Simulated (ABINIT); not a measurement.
# Beyond one shot: NaHO (P2_1/m)

Aim: iterate the self-energy on NaHO (P2_1/m) and follow the gap from cycle to cycle.

Main program and level: ABINIT 10.8.3; LDA and many-body steps on it, plane waves.

This is a report of a sequence of runs, with most program output left out.

## 1. The structure

The structure is monoclinic, space group P2_1/m (No. 11). Conventional cell: a = 3.378 Å, b = 3.372 Å, c = 5.607 Å, α = 90.00°, β = 106.10°, γ = 90.00°. Nearest to Na lie 5 O at 2.27 to 2.42 Å. Nearest to H lie 1 O at 0.97 Å. Nearest to O lie 1 H at 0.97 Å and 5 Na at 2.27 to 2.42 Å. Farther neighbours and most contacts between anions are not listed.

The cell and positions are those that the Materials Project relaxed with its own functionals (PBE, PBE+U or r2SCAN), kept fixed.

## 2. Empty states on the mesh, 4×4×2 mesh, 98 bands

This step: ABINIT 10.8.3; DFT, LDA, plane waves, norm-conserving pseudopotentials.

The sums over transitions need many empty states on a uniform mesh; this step solves for them.

run.abi

```
acell 3*1.0 Angstrom
rprim 
  3.377892849400 0.000000000000 0.000000000000
  0.000000000000 3.372063600000 0.000000000000
  -1.555168605400 0.000000000000 5.386956247000
ntypat 3
znucl 11 1 8
natom 6
typat 1 1 2 2 3 3
xred 
  0.667027160000 0.250000000000 0.818371550000
  0.332972840000 0.750000000000 0.181628450000
  0.959471820000 0.250000000000 0.419055050000
  0.040528180000 0.750000000000 0.580944950000
  0.146226840000 0.750000000000 0.759474810000
  0.853773160000 0.250000000000 0.240525190000
pp_dirpath "pseudos"
pseudos "Na.upf, H.upf, O.upf"
ecut 38
ngkpt 4 4 2
nshiftk 1
shiftk 0 0 0
kptopt 1
chksymbreak 0
iscf -2
irdden 1
istwfk *1
nband 98
nbdbuf 8
tolwfr 1e-09
nstep 60
prtvol 0
indata_prefix "in"
outdata_prefix "out"
tmpdata_prefix "tmp"
```

The run is started by

```bash
> OMP_NUM_THREADS=1 mpirun -n 8 abinit run.abi > log
```

Elapsed: 66 s, on 8 MPI ranks of Arm Neoverse N1, shared host; peak memory 0.64 GiB.

This step gave:

- gap: 2.933 eV
- k of the valence top: 0, 0, 0
- k of the conduction bottom: 0, 0, 0
- least direct gap: 2.933 eV
- k points computed: 18
- lowest point of the top converged band, above the valence top: 60.2553 eV

On this mesh the gap is 2.933 eV.

The density comes from a self-consistent run that is not shown.

## 3. Screening, 4×4×2 mesh, 90 bands, screening to 130.6 eV

The RPA dielectric matrix is built and inverted for each q.

This step: RPA screening on LDA, plane waves, norm-conserving pseudopotentials.

Changes to run.abi since step 2:

```diff
@@ -24,10 +24,11 @@
 chksymbreak 0
-iscf -2
-irdden 1
 istwfk *1
-nband 98
-nbdbuf 8
-tolwfr 1e-09
-nstep 60
-prtvol 0
+occopt 1
+irdwfk 1
+optdriver 3
+nband 90
+ecuteps 4.8
+inclvkb 2
+awtr 1
+symchi 1
 indata_prefix "in"
```

The job ended after 1.9 min (8 MPI ranks; peak memory 2.4 GiB).

This step gave:

- ε∞ with local fields, on this mesh, along the program's q direction: 2.395
- the same without local fields: 2.635
- plasma frequency: 26.82 eV
- plane waves in the screening matrix: 201

Local fields lower ε∞ by 9 %. On a Γ-centred mesh this coarse the value itself is usually too large, while a short band sum pulls it down.

## 4. G0W0

The self-energy is evaluated for the states that the input lists, and the levels follow from it, in one-shot runs by the linearised quasiparticle equation.

This step: G0W0 on LDA, plane waves, norm-conserving pseudopotentials.

Changes to run.abi since step 3:

```diff
@@ -27,8 +27,15 @@
 irdwfk 1
-optdriver 3
+optdriver 4
 nband 90
+gwcalctyp 0
+ecutsigx 38
+symsigma 1
+nkptgw 1
+kptgw 
+  0.0000000000 0.0000000000 0.0000000000
+bdgw 
+  15 18
 ecuteps 4.8
-inclvkb 2
-awtr 1
-symchi 1
+irdscr 1
+ppmodel 1
 indata_prefix "in"
```

Elapsed: 8.4 s, on 8 MPI ranks; peak memory 1.4 GiB.

This step gave:

- G0W0 gap on the points computed: 5.819 eV
- starting gap on the mesh: 2.933 eV
- k of the valence top: 0, 0, 0
- k of the conduction bottom: 0, 0, 0
- Z at the valence top: 0.792
- Z at the conduction bottom: 0.867
- least direct G0W0 gap on the computed points: 5.819 eV

The gap on the mesh goes from 2.93 eV to 5.82 eV, a correction of +2.89 eV.

## 5. evGW0, cycle 1

This step: evGW0 on LDA, plane waves, norm-conserving pseudopotentials.

Changes to run.abi since step 4:

```diff
@@ -29,10 +29,44 @@
 nband 90
-gwcalctyp 0
+gwcalctyp 10
 ecutsigx 38
 symsigma 1
-nkptgw 1
+nkptgw 18
 kptgw 
   0.0000000000 0.0000000000 0.0000000000
+  0.2500000000 0.0000000000 0.0000000000
+  0.5000000000 0.0000000000 0.0000000000
+  0.0000000000 0.2500000000 0.0000000000
+  0.2500000000 0.2500000000 0.0000000000
+  0.5000000000 0.2500000000 0.0000000000
+  0.0000000000 0.5000000000 0.0000000000
+  0.2500000000 0.5000000000 0.0000000000
+  0.5000000000 0.5000000000 0.0000000000
+  0.0000000000 0.0000000000 0.5000000000
+  0.2500000000 0.0000000000 0.5000000000
+  0.5000000000 0.0000000000 0.5000000000
+  0.0000000000 0.2500000000 0.5000000000
+  0.2500000000 0.2500000000 0.5000000000
+  0.5000000000 0.2500000000 0.5000000000
+  0.0000000000 0.5000000000 0.5000000000
+  0.2500000000 0.5000000000 0.5000000000
+  0.5000000000 0.5000000000 0.5000000000
 bdgw 
-  15 18
+  11 20
+  11 20
+  11 20
+  11 20
+  11 20
+  11 20
+  11 20
+  11 20
+  11 20
+  11 20
+  11 20
+  11 20
+  11 20
+  11 20
+  11 20
+  11 20
+  11 20
+  11 20
 ecuteps 4.8
```

It took 3.9 min on 8 MPI ranks; peak memory 3.2 GiB; 31 min of CPU time.

Numbers from this step:

| Item | Value |
| --- | --- |
| quasiparticle gap on the mesh | 6.406 eV |
| gap of the density functional on the mesh | 2.933 eV |
| k of the valence top | 0, 0, 0 |
| k of the conduction bottom | 0, 0, 0 |
| Z at the valence top | 0.792 |
| Z at the conduction bottom | 0.867 |
| least direct quasiparticle gap on the computed points | 6.406 eV |

Against G0W0 in ABINIT (4×4×2 mesh, 90 bands, screening to 130.6 eV, Godby-Needs plasmon pole), the gap moves by +0.587 eV. This first cycle still uses the starting levels; it takes the full correction, at all points of the mesh, and its linearised value is 5.819 eV.

## 6. evGW0, cycle 2

The corrected levels of the last cycle go back in.

Changes to run.abi since step 5:

```diff
@@ -74,2 +74,3 @@
 ppmodel 1
+irdqps 1
 indata_prefix "in"
```

It took 3.6 min on 8 MPI ranks; peak memory 3.2 GiB.

This step gave:

| Item | Value |
| --- | --- |
| quasiparticle gap on the mesh | 6.274 eV |
| gap of the density functional on the mesh | 2.933 eV |
| k of the valence top | 0, 0, 0 |
| k of the conduction bottom | 0, 0, 0 |
| least direct quasiparticle gap on the computed points | 6.274 eV |

Against the cycle before, the gap moves by −0.132 eV.

## 7. evGW0, cycle 3

run.abi is that of step 6.

Wall time 3.6 min (8 MPI ranks); peak memory 3.2 GiB; 29 min of CPU time.

Numbers from this step:

```
quasiparticle gap on the mesh                         : 6.272 eV
gap of the density functional on the mesh             : 2.933 eV
k of the valence top                                  : 0, 0, 0
k of the conduction bottom                            : 0, 0, 0
least direct quasiparticle gap on the computed points : 6.272 eV
```

Against the cycle before, the gap moves by −0.002 eV.

## 8. Screening, 4×4×2 mesh, 90 bands, screening to 130.6 eV

This step: RPA screening on LDA, plane waves, norm-conserving pseudopotentials.

run.abi

```
acell 3*1.0 Angstrom
rprim 
  3.377892849400 0.000000000000 0.000000000000
  0.000000000000 3.372063600000 0.000000000000
  -1.555168605400 0.000000000000 5.386956247000
ntypat 3
znucl 11 1 8
natom 6
typat 1 1 2 2 3 3
xred 
  0.667027160000 0.250000000000 0.818371550000
  0.332972840000 0.750000000000 0.181628450000
  0.959471820000 0.250000000000 0.419055050000
  0.040528180000 0.750000000000 0.580944950000
  0.146226840000 0.750000000000 0.759474810000
  0.853773160000 0.250000000000 0.240525190000
pp_dirpath "pseudos"
pseudos "Na.upf, H.upf, O.upf"
ecut 38
ngkpt 4 4 2
nshiftk 1
shiftk 0 0 0
kptopt 1
chksymbreak 0
istwfk *1
occopt 1
irdwfk 1
optdriver 3
nband 90
ecuteps 4.8
inclvkb 2
awtr 1
symchi 1
gwcalctyp 10
mbpt_sciss 3.693 eV
nqptdm 1
qptdm 
  0 0 0
indata_prefix "in"
outdata_prefix "out"
tmpdata_prefix "tmp"
```

It took 23 s on 8 MPI ranks; peak memory 2.3 GiB.

Numbers from this step:

```yaml
eps_infinity_with_local_fields_on_this_mesh_along_the_program_s_q_direction: 2.021
the_same_without_local_fields: 2.175
plasma_frequency: 26.82 eV
plane_waves_in_the_screening_matrix: 201
```

This screening uses the functional's bands under a rigid shift, the mean opening of the cycle before.

## 9. Screening, 4×4×2 mesh, 90 bands, screening to 130.6 eV

This step: RPA screening on LDA from quasiparticle energies, plane waves, norm-conserving pseudopotentials.

Changes to run.abi since step 8:

```diff
@@ -33,7 +33,23 @@
 symchi 1
+irdqps 1
 gwcalctyp 10
-mbpt_sciss 3.693 eV
-nqptdm 1
+nqptdm 17
 qptdm 
-  0 0 0
+  0.2500000000 0.0000000000 0.0000000000
+  0.5000000000 0.0000000000 0.0000000000
+  0.0000000000 0.2500000000 0.0000000000
+  0.2500000000 0.2500000000 0.0000000000
+  0.5000000000 0.2500000000 0.0000000000
+  0.0000000000 0.5000000000 0.0000000000
+  0.2500000000 0.5000000000 0.0000000000
+  0.5000000000 0.5000000000 0.0000000000
+  0.0000000000 0.0000000000 0.5000000000
+  0.2500000000 0.0000000000 0.5000000000
+  0.5000000000 0.0000000000 0.5000000000
+  0.0000000000 0.2500000000 0.5000000000
+  0.2500000000 0.2500000000 0.5000000000
+  0.5000000000 0.2500000000 0.5000000000
+  0.0000000000 0.5000000000 0.5000000000
+  0.2500000000 0.5000000000 0.5000000000
+  0.5000000000 0.5000000000 0.5000000000
 indata_prefix "in"
```

mrgscr.stdin

```
2
merged
q0_SCR
out_SCR
1
```

The run is started by

```bash
> OMP_NUM_THREADS=1 mpirun -n 8 abinit run.abi > log; mrgscr < mrgscr.stdin
```

Wall time 88 s (8 MPI ranks); peak memory 2 GiB.

This step gave:

| Quantity | Value |
| --- | --- |
| plasma frequency | 26.82 eV |
| plane waves in the screening matrix | 201 |

This screening reads the quasiparticle levels of the cycle before.

## 10. evGW, cycle 1

This step: evGW on LDA, plane waves, norm-conserving pseudopotentials.

Changes to run.abi since step 9:

```diff
@@ -27,12 +27,10 @@
 irdwfk 1
-optdriver 3
+optdriver 4
 nband 90
-ecuteps 4.8
-inclvkb 2
-awtr 1
-symchi 1
-irdqps 1
 gwcalctyp 10
-nqptdm 17
-qptdm 
+ecutsigx 38
+symsigma 1
+nkptgw 18
+kptgw 
+  0.0000000000 0.0000000000 0.0000000000
   0.2500000000 0.0000000000 0.0000000000
@@ -54,2 +52,25 @@
   0.5000000000 0.5000000000 0.5000000000
+bdgw 
+  11 20
+  11 20
+  11 20
+  11 20
+  11 20
+  11 20
+  11 20
+  11 20
+  11 20
+  11 20
+  11 20
+  11 20
+  11 20
+  11 20
+  11 20
+  11 20
+  11 20
+  11 20
+ecuteps 4.8
+irdscr 1
+ppmodel 1
+irdqps 1
 indata_prefix "in"
```

The run is started by

```bash
> OMP_NUM_THREADS=1 mpirun -n 8 abinit run.abi > log
```

Wall time 3.7 min (8 MPI ranks); peak memory 3.2 GiB; 29 min of CPU time.

This step gave:

```
quasiparticle gap on the mesh                         : 7.038 eV
gap of the density functional on the mesh             : 2.933 eV
k of the valence top                                  : 0, 0, 0
k of the conduction bottom                            : 0, 0, 0
least direct quasiparticle gap on the computed points : 7.038 eV
```

Against G0W0 in ABINIT (4×4×2 mesh, 90 bands, screening to 130.6 eV, Godby-Needs plasmon pole), the gap moves by +1.219 eV.

## 11. Screening, 4×4×2 mesh, 90 bands, screening to 130.6 eV

This step: RPA screening on LDA, plane waves, norm-conserving pseudopotentials.

run.abi

```
acell 3*1.0 Angstrom
rprim 
  3.377892849400 0.000000000000 0.000000000000
  0.000000000000 3.372063600000 0.000000000000
  -1.555168605400 0.000000000000 5.386956247000
ntypat 3
znucl 11 1 8
natom 6
typat 1 1 2 2 3 3
xred 
  0.667027160000 0.250000000000 0.818371550000
  0.332972840000 0.750000000000 0.181628450000
  0.959471820000 0.250000000000 0.419055050000
  0.040528180000 0.750000000000 0.580944950000
  0.146226840000 0.750000000000 0.759474810000
  0.853773160000 0.250000000000 0.240525190000
pp_dirpath "pseudos"
pseudos "Na.upf, H.upf, O.upf"
ecut 38
ngkpt 4 4 2
nshiftk 1
shiftk 0 0 0
kptopt 1
chksymbreak 0
istwfk *1
occopt 1
irdwfk 1
optdriver 3
nband 90
ecuteps 4.8
inclvkb 2
awtr 1
symchi 1
gwcalctyp 10
mbpt_sciss 4.517 eV
nqptdm 1
qptdm 
  0 0 0
indata_prefix "in"
outdata_prefix "out"
tmpdata_prefix "tmp"
```

Elapsed: 18 s, on 8 MPI ranks; peak memory 2.2 GiB.

This step gave:

```yaml
eps_infinity_with_local_fields_on_this_mesh_along_the_program_s_q_direction: 1.968
the_same_without_local_fields: 2.111
plasma_frequency: 26.82 eV
plane_waves_in_the_screening_matrix: 201
```

This screening uses the functional's bands under a rigid shift, the mean opening of the cycle before.

## 12. Screening, 4×4×2 mesh, 90 bands, screening to 130.6 eV

This step: RPA screening on LDA from quasiparticle energies, plane waves, norm-conserving pseudopotentials.

Changes to run.abi since step 11:

```diff
@@ -33,7 +33,23 @@
 symchi 1
+irdqps 1
 gwcalctyp 10
-mbpt_sciss 4.517 eV
-nqptdm 1
+nqptdm 17
 qptdm 
-  0 0 0
+  0.2500000000 0.0000000000 0.0000000000
+  0.5000000000 0.0000000000 0.0000000000
+  0.0000000000 0.2500000000 0.0000000000
+  0.2500000000 0.2500000000 0.0000000000
+  0.5000000000 0.2500000000 0.0000000000
+  0.0000000000 0.5000000000 0.0000000000
+  0.2500000000 0.5000000000 0.0000000000
+  0.5000000000 0.5000000000 0.0000000000
+  0.0000000000 0.0000000000 0.5000000000
+  0.2500000000 0.0000000000 0.5000000000
+  0.5000000000 0.0000000000 0.5000000000
+  0.0000000000 0.2500000000 0.5000000000
+  0.2500000000 0.2500000000 0.5000000000
+  0.5000000000 0.2500000000 0.5000000000
+  0.0000000000 0.5000000000 0.5000000000
+  0.2500000000 0.5000000000 0.5000000000
+  0.5000000000 0.5000000000 0.5000000000
 indata_prefix "in"
```

mrgscr.stdin is that of step 9.

The run is started by

```bash
> OMP_NUM_THREADS=1 mpirun -n 8 abinit run.abi > log; mrgscr < mrgscr.stdin
```

It took 79 s on 8 MPI ranks; peak memory 2 GiB; 11 min of CPU time.

Numbers from this step:

| Item | Value |
| --- | --- |
| plasma frequency | 26.82 eV |
| plane waves in the screening matrix | 201 |

This screening reads the quasiparticle levels of the cycle before.

## 13. evGW, cycle 2

This step: evGW on LDA, plane waves, norm-conserving pseudopotentials.

Changes to run.abi since step 12:

```diff
@@ -27,12 +27,10 @@
 irdwfk 1
-optdriver 3
+optdriver 4
 nband 90
-ecuteps 4.8
-inclvkb 2
-awtr 1
-symchi 1
-irdqps 1
 gwcalctyp 10
-nqptdm 17
-qptdm 
+ecutsigx 38
+symsigma 1
+nkptgw 18
+kptgw 
+  0.0000000000 0.0000000000 0.0000000000
   0.2500000000 0.0000000000 0.0000000000
@@ -54,2 +52,25 @@
   0.5000000000 0.5000000000 0.5000000000
+bdgw 
+  11 20
+  11 20
+  11 20
+  11 20
+  11 20
+  11 20
+  11 20
+  11 20
+  11 20
+  11 20
+  11 20
+  11 20
+  11 20
+  11 20
+  11 20
+  11 20
+  11 20
+  11 20
+ecuteps 4.8
+irdscr 1
+ppmodel 1
+irdqps 1
 indata_prefix "in"
```

The run is started by

```bash
> OMP_NUM_THREADS=1 mpirun -n 8 abinit run.abi > log
```

The job ended after 3.6 min (8 MPI ranks; peak memory 3.2 GiB).

Numbers from this step:

| Item | Value |
| --- | --- |
| quasiparticle gap on the mesh | 7.143 eV |
| gap of the density functional on the mesh | 2.933 eV |
| k of the valence top | 0, 0, 0 |
| k of the conduction bottom | 0, 0, 0 |
| least direct quasiparticle gap on the computed points | 7.143 eV |

Against the cycle before, the gap moves by +0.105 eV.

## 14. Screening, 4×4×2 mesh, 90 bands, screening to 130.6 eV

This step: RPA screening on LDA, plane waves, norm-conserving pseudopotentials.

run.abi

```
acell 3*1.0 Angstrom
rprim 
  3.377892849400 0.000000000000 0.000000000000
  0.000000000000 3.372063600000 0.000000000000
  -1.555168605400 0.000000000000 5.386956247000
ntypat 3
znucl 11 1 8
natom 6
typat 1 1 2 2 3 3
xred 
  0.667027160000 0.250000000000 0.818371550000
  0.332972840000 0.750000000000 0.181628450000
  0.959471820000 0.250000000000 0.419055050000
  0.040528180000 0.750000000000 0.580944950000
  0.146226840000 0.750000000000 0.759474810000
  0.853773160000 0.250000000000 0.240525190000
pp_dirpath "pseudos"
pseudos "Na.upf, H.upf, O.upf"
ecut 38
ngkpt 4 4 2
nshiftk 1
shiftk 0 0 0
kptopt 1
chksymbreak 0
istwfk *1
occopt 1
irdwfk 1
optdriver 3
nband 90
ecuteps 4.8
inclvkb 2
awtr 1
symchi 1
gwcalctyp 10
mbpt_sciss 4.622 eV
nqptdm 1
qptdm 
  0 0 0
indata_prefix "in"
outdata_prefix "out"
tmpdata_prefix "tmp"
```

Wall time 23 s (8 MPI ranks); peak memory 2.3 GiB.

Numbers from this step:

* ε∞ with local fields, on this mesh, along the program's q direction: 1.962
* the same without local fields: 2.103
* plasma frequency: 26.82 eV
* plane waves in the screening matrix: 201

This screening uses the functional's bands under a rigid shift, the mean opening of the cycle before.

## 15. Screening, 4×4×2 mesh, 90 bands, screening to 130.6 eV

This step: RPA screening on LDA from quasiparticle energies, plane waves, norm-conserving pseudopotentials.

Changes to run.abi since step 14:

```diff
@@ -33,7 +33,23 @@
 symchi 1
+irdqps 1
 gwcalctyp 10
-mbpt_sciss 4.622 eV
-nqptdm 1
+nqptdm 17
 qptdm 
-  0 0 0
+  0.2500000000 0.0000000000 0.0000000000
+  0.5000000000 0.0000000000 0.0000000000
+  0.0000000000 0.2500000000 0.0000000000
+  0.2500000000 0.2500000000 0.0000000000
+  0.5000000000 0.2500000000 0.0000000000
+  0.0000000000 0.5000000000 0.0000000000
+  0.2500000000 0.5000000000 0.0000000000
+  0.5000000000 0.5000000000 0.0000000000
+  0.0000000000 0.0000000000 0.5000000000
+  0.2500000000 0.0000000000 0.5000000000
+  0.5000000000 0.0000000000 0.5000000000
+  0.0000000000 0.2500000000 0.5000000000
+  0.2500000000 0.2500000000 0.5000000000
+  0.5000000000 0.2500000000 0.5000000000
+  0.0000000000 0.5000000000 0.5000000000
+  0.2500000000 0.5000000000 0.5000000000
+  0.5000000000 0.5000000000 0.5000000000
 indata_prefix "in"
```

mrgscr.stdin is that of step 12.

The run is started by

```bash
> OMP_NUM_THREADS=1 mpirun -n 8 abinit run.abi > log; mrgscr < mrgscr.stdin
```

It took 1.7 min on 8 MPI ranks; peak memory 2 GiB; 14 min of CPU time.

Numbers from this step:

- plasma frequency: 26.82 eV
- plane waves in the screening matrix: 201

This screening reads the quasiparticle levels of the cycle before.

[end of part 1 of 2]

[Paths, hosts, dates, memory and timing lines, banners, echoed tables and standing remarks are left out of the program output.]

[Logs are printed without paths, hosts, clocks, repeated set-up lines and the standing remarks that a program may print on its own settings, such as how far it seeks lower states.]

[Runs of the session that timed out or met a known fault of the program may be left out.]

[Hosts, paths, dates, database ids (printed as entryN), source tags and the programs' standing remarks are cut or masked in the printed files.]

[G0W0 gaps are taken among the corrected bands and points alone; a level outside them can change the order at an edge.]

[Where the unnamed code stands beside ABINIT at settings called matched, ABINIT's density can come from a denser mesh and the files from another edition; pairs whose starting gaps differed by over 0.03 eV were left out, so agreement reads better than it is.]
